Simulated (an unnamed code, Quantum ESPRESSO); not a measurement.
# Bands by layer and vacuum level of monolayer T-MoS2, part 5 of 6

How far below the vacuum do the levels of monolayer T-MoS2 lie, and where along the normal do they sit?

The unnamed code and Quantum ESPRESSO 7.5; DFT, PBE, plane-wave PAW, default files, scalar-relativistic (the session's first sound run).

So far, work function, upper face (eV): step 3 (relaxing the atoms, PBE) 5.09; step 4 (bands by layer, PBE) 5.09; step 5 (with spin–orbit coupling, PBE spin-orbit) 5.10; step 7 (Quantum ESPRESSO: planar potential) 5.09.

## 8. Projected DOS and spectra

Level of this step: DFT, PBE, plane waves, ultrasoft GBRV pseudopotentials, scalar-relativistic (Quantum ESPRESSO).

projwfc.x splits the states by atom and shell, which the spectra need, since each shell has its own cross section.

The input, projwfc.in:

```
&projwfc
  prefix = 'pes'
  outdir = './tmp'
  filpdos = 'pes'
  ngauss = 0
  degauss = 0.00882
  DeltaE = 0.05
  Emin = -29.54
  Emax = 12.46
/
```

Run with:

```console
> OMP_NUM_THREADS=1 mpirun -n 8 projwfc.x -in projwfc.in > projwfc.out
```

Log:

```text
[banner, memory and clock lines left out]
Program PROJWFC v.7.5 starts

          URL

     ./tmp/pes.save/

     IMPORTANT: XC functional enforced from input :
     Exchange-correlation= PBE
                           (   1   4   3   4   0   0   0)
     Any further DFT definition will be discarded
     Please, verify this is what you really want

     negative rho (up, down):  2.462E-03 0.000E+00

     Gaussian broadening (read from input): ngauss,degauss=   0    0.008820

     Calling projwave ....
     one sub-group per band group will be used

     linear algebra parallelized on   4 procs

  Problem Sizes
  natomwfc =           21
  nx       =           11
  nbnd     =           21
  nkstot   =           19
  npwx     =          590
  nkb      =           54

     Atomic states used for projection
     (read from pseudopotential files):

     state #   1: atom   1 (S  ), wfc  1 (l=0 m= 1)
     state #   2: atom   1 (S  ), wfc  2 (l=1 m= 1)
     state #   3: atom   1 (S  ), wfc  2 (l=1 m= 2)
     state #   4: atom   1 (S  ), wfc  2 (l=1 m= 3)
     state #   5: atom   2 (Mo ), wfc  1 (l=0 m= 1)
     state #   6: atom   2 (Mo ), wfc  2 (l=1 m= 1)
     state #   7: atom   2 (Mo ), wfc  2 (l=1 m= 2)
     state #   8: atom   2 (Mo ), wfc  2 (l=1 m= 3)
     state #   9: atom   2 (Mo ), wfc  3 (l=2 m= 1)
     state #  10: atom   2 (Mo ), wfc  3 (l=2 m= 2)
     state #  11: atom   2 (Mo ), wfc  3 (l=2 m= 3)
     state #  12: atom   2 (Mo ), wfc  3 (l=2 m= 4)
     state #  13: atom   2 (Mo ), wfc  3 (l=2 m= 5)
     state #  14: atom   2 (Mo ), wfc  4 (l=0 m= 1)
     state #  15: atom   2 (Mo ), wfc  5 (l=1 m= 1)
     state #  16: atom   2 (Mo ), wfc  5 (l=1 m= 2)
     state #  17: atom   2 (Mo ), wfc  5 (l=1 m= 3)
     state #  18: atom   3 (S  ), wfc  1 (l=0 m= 1)
     state #  19: atom   3 (S  ), wfc  2 (l=1 m= 1)
     state #  20: atom   3 (S  ), wfc  2 (l=1 m= 2)
     state #  21: atom   3 (S  ), wfc  2 (l=1 m= 3)

 k =   0.0000000000  0.0000000000  0.0000000000
==== e(   1) =   -61.36174 eV ====
     psi = 0.963*[#   5]+0.014*[#  14]+0.009*[#   2]+0.009*[#  19]+0.002*[#   9]
          +0.001*[#   1]+0.001*[#  18]
    |psi|^2 = 1.000
==== e(   2) =   -35.40302 eV ====
     psi = 0.975*[#   6]+0.009*[#  15]+0.004*[#   2]+0.004*[#  19]+0.004*[#   1]
          +0.004*[#  18]
    |psi|^2 = 1.000
==== e(   3) =   -35.32368 eV ====
     psi = 0.487*[#   7]+0.487*[#   8]+0.012*[#  16]+0.012*[#  17]
    |psi|^2 = 1.000
==== e(   4) =   -35.32368 eV ====
     psi = 0.487*[#   7]+0.487*[#   8]+0.012*[#  16]+0.012*[#  17]
    |psi|^2 = 1.000
==== e(   5) =   -14.41584 eV ====
     psi = 0.403*[#  14]+0.285*[#   1]+0.285*[#  18]+0.016*[#   5]+0.005*[#   2]
          +0.005*[#  19]+0.002*[#   9]
    |psi|^2 = 1.000
==== e(   6) =   -13.27911 eV ====
     psi = 0.398*[#  15]+0.290*[#   1]+0.290*[#  18]+0.018*[#   6]+0.001*[#   2]
          +0.001*[#  19]
    |psi|^2 = 0.999
==== e(   7) =    -5.93978 eV ====
     psi = 0.306*[#   9]+0.265*[#   2]+0.265*[#  19]+0.054*[#  14]+0.040*[#   1]
          +0.040*[#  18]+0.019*[#   5]
    |psi|^2 = 0.988
==== e(   8) =    -3.36032 eV ====
     psi = 0.255*[#  12]+0.255*[#  13]+0.085*[#   3]+0.085*[#   4]+0.085*[#  20]
          +0.085*[#  21]+0.070*[#  10]+0.070*[#  11]
    |psi|^2 = 0.990
==== e(   9) =    -3.36032 eV ====
     psi = 0.255*[#  12]+0.255*[#  13]+0.085*[#   3]+0.085*[#   4]+0.085*[#  20]
          +0.085*[#  21]+0.070*[#  10]+0.070*[#  11]
    |psi|^2 = 0.990
==== e(  10) =    -2.55215 eV ====
     psi = 0.483*[#   2]+0.483*[#  19]+0.018*[#  15]+0.006*[#   6]
    |psi|^2 = 0.992
==== e(  11) =    -0.51529 eV ====
     psi = 0.629*[#   9]+0.167*[#   2]+0.167*[#  19]+0.006*[#   1]+0.006*[#  18]
          +0.001*[#   5]
    |psi|^2 = 0.977
==== e(  12) =    -0.43839 eV ====
     psi = 0.323*[#  10]+0.323*[#  11]+0.155*[#  12]+0.155*[#  13]+0.007*[#   3]
          +0.007*[#   4]+0.007*[#  20]+0.007*[#  21]
    |psi|^2 = 0.981
==== e(  13) =    -0.43839 eV ====
     psi = 0.323*[#  10]+0.323*[#  11]+0.155*[#  12]+0.155*[#  13]+0.007*[#   3]
          +0.007*[#   4]+0.007*[#  20]+0.007*[#  21]
    |psi|^2 = 0.981
==== e(  14) =     0.27735 eV ====
     psi = 0.244*[#   3]+0.244*[#   4]+0.244*[#  20]+0.244*[#  21]+0.004*[#  16]
          +0.004*[#  17]
    |psi|^2 = 0.988
==== e(  15) =     0.27735 eV ====
     psi = 0.244*[#   3]+0.244*[#   4]+0.244*[#  20]+0.244*[#  21]+0.004*[#  16]
          +0.004*[#  17]
    |psi|^2 = 0.988
==== e(  16) =     3.66679 eV ====
     psi = 0.158*[#   3]+0.158*[#   4]+0.158*[#  20]+0.158*[#  21]+0.092*[#  10]
          +0.092*[#  11]+0.083*[#  12]+0.083*[#  13]
    |psi|^2 = 0.982
[...]
psi = 0.158*[#   3]+0.158*[#   4]+0.158*[#  20]+0.158*[#  21]+0.092*[#  10]
          +0.092*[#  11]+0.083*[#  12]+0.083*[#  13]
[...]
psi = 0.036*[#  14]+0.012*[#   1]+0.012*[#  18]+0.011*[#   9]+0.003*[#   2]
          +0.003*[#  19]
[...]
psi = 0.053*[#  15]+0.016*[#   1]+0.016*[#  18]
[...]
psi = 0.110*[#  14]+0.036*[#   1]+0.036*[#  18]+0.020*[#   9]+0.011*[#   2]
          +0.011*[#  19]
[...]
k =   0.0000000000  0.0962250449  0.0000000000
[...]
+0.005*[#  14]+0.001*[#   9]
[...]
+0.004*[#  19]
[...]
psi = 0.487*[#   7]+0.487*[#   8]+0.012*[#  16]+0.012*[#  17]
[...]
+0.018*[#   5]+0.004*[#   2]+0.004*[#  19]+0.002*[#   9]+0.001*[#   3]
          +0.001*[#   4]+0.001*[#  20]+0.001*[#  21]
[...]
+0.004*[#  11]+0.001*[#   2]+0.001*[#  19]
[...]
+0.039*[#  18]+0.018*[#   5]+0.002*[#  16]+0.002*[#  17]
[...]
+0.066*[#   4]+0.066*[#  20]+0.066*[#  21]+0.062*[#  10]+0.062*[#  11]
          +0.017*[#  15]+0.001*[#  16]+0.001*[#  17]
[...]
+0.089*[#  21]+0.082*[#  10]+0.082*[#  11]+0.002*[#  16]+0.002*[#  17]

[...]
+0.024*[#   4]+0.024*[#  20]+0.024*[#  21]+0.006*[#   6]+0.006*[#  15]

[...]
+0.100*[#  21]+0.090*[#   9]+0.052*[#  12]+0.052*[#  13]+0.026*[#   2]
          +0.026*[#  19]+0.010*[#   1]+0.010*[#  18]+0.007*[#  14]+0.003*[#  16]
          +0.003*[#  17]
[...]
+0.073*[#   4]+0.073*[#  20]+0.073*[#  21]+0.003*[#  16]+0.003*[#  17]

[...]
+0.039*[#  12]+0.039*[#  13]+0.005*[#   1]+0.005*[#  18]+0.004*[#   3]
          +0.004*[#   4]+0.004*[#  20]+0.004*[#  21]+0.002*[#  16]+0.002*[#  17]

[...]
+0.003*[#  20]+0.003*[#  21]
[...]
k =   0.0000000000  0.2886751346  0.0000000000
[...]
+0.001*[#   1]+0.001*[#  18]+0.001*[#   9]
[...]
+0.001*[#   4]+0.001*[#  20]+0.001*[#  21]
[...]
+0.002*[#   4]+0.002*[#  19]+0.002*[#  20]+0.002*[#  21]
[...]
+0.002*[#  19]+0.002*[#  14]
[...]
+0.004*[#   5]
[...]
+0.002*[#   5]
[...]
+0.002*[#  17]+0.002*[#  15]
[...]
+0.007*[#  15]+0.006*[#  14]
[...]
+0.001*[#  20]+0.001*[#  21]
[...]
+0.002*[#  17]
[...]
k =   0.0000000000  0.3849001795  0.0000000000
[...]
+0.003*[#  16]+0.003*[#  17]+0.002*[#   1]+0.002*[#  18]
[...]
+0.001*[#   4]+0.001*[#  20]+0.001*[#  21]
[...]
+0.002*[#   1]+0.002*[#  18]+0.001*[#   2]+0.001*[#  19]
[...]
+0.001*[#  16]+0.001*[#  17]
[...]
+0.004*[#  16]+0.004*[#  17]+0.001*[#   5]
[...]
+0.059*[#  21]+0.034*[#  10]+0.034*[#  11]
[...]
k =   0.0000000000  0.4811252244  0.0000000000
[...]
+0.005*[#  17]+0.002*[#   1]+0.002*[#  18]+0.001*[#  14]
[...]
+0.004*[#   2]+0.004*[#  19]+0.002*[#   5]+0.001*[#   9]
[...]
+0.011*[#  18]+0.004*[#   6]+0.001*[#   7]+0.001*[#   8]
[...]
k =   0.0000000000 -0.5773502693  0.0000000000
[...]
+0.007*[#   7]+0.007*[#   8]+0.002*[#   2]+0.002*[#  19]
[...]
+0.006*[#   1]+0.006*[#  18]+0.004*[#   7]+0.004*[#   8]
[...]
+0.005*[#   7]+0.005*[#   8]+0.002*[#   6]+0.002*[#  15]
[...]
+0.012*[#   4]+0.012*[#  20]+0.012*[#  21]+0.002*[#  14]
[...]
psi = 0.478*[#  12]+0.478*[#  13]+0.021*[#  10]+0.021*[#  11]
[...]
+0.015*[#   4]+0.015*[#  20]+0.015*[#  21]+0.004*[#   5]
[...]
k =   0.0833333333  0.1443375673  0.0000000000
[...]
k =   0.0833333333  0.2405626122  0.0000000000
[...]
+0.001*[#   3]+0.001*[#   4]+0.001*[#  20]+0.001*[#  21]
[...]
k =   0.0833333333  0.3367876571  0.0000000000
[...]
k =   0.0833333333  0.4330127020  0.0000000000
[...]
k =   0.0833333333  0.5292377468  0.0000000000
[...]
k =   0.1666666667  0.2886751346  0.0000000000
[...]
k =   0.1666666667  0.3849001795  0.0000000000
[...]
k =   0.1666666667  0.4811252244  0.0000000000
[...]
k =   0.1666666667  0.5773502693  0.0000000000
[...]
+0.003*[#   6]+0.001*[#   7]+0.001*[#   8]
[...]
+0.004*[#   7]+0.004*[#   8]+0.003*[#   6]
[...]
+0.012*[#   1]+0.012*[#  18]+0.007*[#  15]
[...]
+0.006*[#  11]+0.003*[#  12]+0.003*[#  13]
[...]
k =   0.2500000000  0.4330127020  0.0000000000
[...]
+0.003*[#   4]+0.003*[#  20]+0.003*[#  21]
[...]
+0.010*[#   1]+0.010*[#  18]+0.004*[#   5]
[...]
+0.005*[#   1]+0.005*[#  18]+0.001*[#   7]+0.001*[#   8]
[...]
k =   0.2500000000  0.5292377468  0.0000000000
[...]
+0.004*[#  21]+0.002*[#  16]+0.002*[#  17]
[...]
+0.002*[#  20]+0.002*[#  21]+0.001*[#   1]+0.001*[#  18]
[...]
+0.004*[#  19]+0.004*[#  15]+0.001*[#   7]+0.001*[#   8]
[...]
+0.004*[#  14]+0.004*[#  15]+0.003*[#   2]+0.003*[#  19]
[...]
+0.002*[#   8]+0.001*[#   1]+0.001*[#  18]
[...]
+0.001*[#   9]
[...]
+0.001*[#   9]
[...]
k =   0.3333333333  0.5773502693  0.0000000000
[...]
+0.004*[#  21]
[...]
+0.001*[#  20]+0.001*[#  21]
[...]
+0.001*[#  20]+0.001*[#  21]
[...]
+0.004*[#  21]
[...]
+0.003*[#   7]+0.003*[#   8]
[...]
+0.003*[#   7]+0.003*[#   8]
[...]
+0.003*[#   7]+0.003*[#   8]+0.001*[#   1]+0.001*[#  18]
[...]
+0.003*[#   7]+0.003*[#   8]+0.001*[#   1]+0.001*[#  18]
[...]
+0.124*[#  14]+0.004*[#   5]
[...]
+0.003*[#   7]+0.003*[#   8]
[...]
+0.003*[#   7]+0.003*[#   8]
[...]
+0.009*[#   6]
[...]
psi = 0.228*[#  12]+0.228*[#  13]+0.094*[#  10]+0.094*[#  11]+0.060*[#   3]
          +0.060*[#   4]+0.060*[#  20]+0.060*[#  21]+0.050*[#   2]+0.050*[#  19]

[...]
==== e(  14) =     0.93191 eV ====
     psi = 0.228*[#  12]+0.228*[#  13]+0.094*[#  10]+0.094*[#  11]+0.060*[#   3]
          +0.060*[#   4]+0.060*[#  20]+0.060*[#  21]+0.050*[#   2]+0.050*[#  19]

    |psi|^2 = 0.985
==== e(  15) =     1.33088 eV ====
     psi = 0.807*[#   9]+0.055*[#  14]+0.030*[#   3]+0.030*[#   4]+0.030*[#  20]
          +0.030*[#  21]
    |psi|^2 = 0.982
==== e(  16) =     3.68807 eV ====
     psi = 0.165*[#  10]+0.165*[#  11]+0.117*[#   2]+0.117*[#  19]+0.090*[#  12]
          +0.090*[#  13]+0.027*[#   3]+0.027*[#   4]+0.027*[#  20]+0.027*[#  21]
          +0.019*[#   1]+0.019*[#  18]+0.006*[#  16]+0.006*[#  17]
    |psi|^2 = 0.906
==== e(  17) =     3.68807 eV ====
     psi = 0.165*[#  10]+0.165*[#  11]+0.117*[#   2]+0.117*[#  19]+0.090*[#  12]
          +0.090*[#  13]+0.027*[#   3]+0.027*[#   4]+0.027*[#  20]+0.027*[#  21]
          +0.019*[#   1]+0.019*[#  18]+0.006*[#  16]+0.006*[#  17]
    |psi|^2 = 0.906
==== e(  18) =     7.08802 eV ====
     psi = 0.357*[#  14]+0.027*[#   3]+0.027*[#   4]+0.027*[#  20]+0.027*[#  21]
          +0.016*[#   5]+0.009*[#   9]
    |psi|^2 = 0.492
==== e(  19) =     8.70509 eV ====
     psi = 0.210*[#  16]+0.210*[#  17]+0.029*[#  10]+0.029*[#  11]+0.024*[#   2]
          +0.024*[#  19]+0.022*[#   1]+0.022*[#  18]+0.010*[#  12]+0.010*[#  13]
          +0.002*[#   3]+0.002*[#   4]+0.002*[#  20]+0.002*[#  21]+0.001*[#   7]
          +0.001*[#   8]
    |psi|^2 = 0.600
==== e(  20) =     8.70509 eV ====
     psi = 0.210*[#  16]+0.210*[#  17]+0.029*[#  10]+0.029*[#  11]+0.024*[#   2]
          +0.024*[#  19]+0.022*[#   1]+0.022*[#  18]+0.010*[#  12]+0.010*[#  13]
          +0.002*[#   3]+0.002*[#   4]+0.002*[#  20]+0.002*[#  21]+0.001*[#   7]
          +0.001*[#   8]
    |psi|^2 = 0.600
==== e(  21) =     9.12905 eV ====

    |psi|^2 = 0.001

Lowdin Charges:

     Atom #   1: total charge =   5.7051, s =  1.5795,
     Atom #   1: total charge =   5.7051, p =  4.1256, pz=  1.5167, px=  1.3044, py=  1.3044,
     Atom #   1: total charge =   5.7051, d =  0.0000, dz2=  0.0000, dxz=  0.0000, dyz=  0.0000, dx2-y2=  0.0000, dxy=  0.0000,
     Atom #   2: total charge =  14.4426, s =  2.3439,
     Atom #   2: total charge =  14.4426, p =  7.1227, pz=  2.3934, px=  2.3647, py=  2.3647,
     Atom #   2: total charge =  14.4426, d =  4.9760, dz2=  1.0639, dxz=  1.0093, dyz=  1.0093, dx2-y2=  0.9468, dxy=  0.9468,
     Atom #   3: total charge =   5.7051, s =  1.5795,
     Atom #   3: total charge =   5.7051, p =  4.1256, pz=  1.5167, px=  1.3044, py=  1.3044,
     Atom #   3: total charge =   5.7051, d =  0.0000, dz2=  0.0000, dxz=  0.0000, dyz=  0.0000, dx2-y2=  0.0000, dxy=  0.0000,
     Spilling Parameter:   0.0057
```

Numbers from this step:

```yaml
share_of_occupied_states_in_no_projected_shell: 0.0079 of the occupied states in the window
dos_at_the_fermi_level: 1.952 states/eV/cell
```

(Continued in part 6 of 6.)

[Logs are printed without paths, hosts, clocks, repeated set-up lines and the standing remarks that a program may print on its own settings, such as how far it seeks lower states.]

[Hosts, paths, dates, database ids (printed as entryN), source tags and the programs' standing remarks are cut or masked in the printed files.]

[Maps of the electrostatic potential energy from the unnamed code leave out the sawtooth potential of an applied field or a dipole correction, so their vacuum need not be flat; work functions include it.]
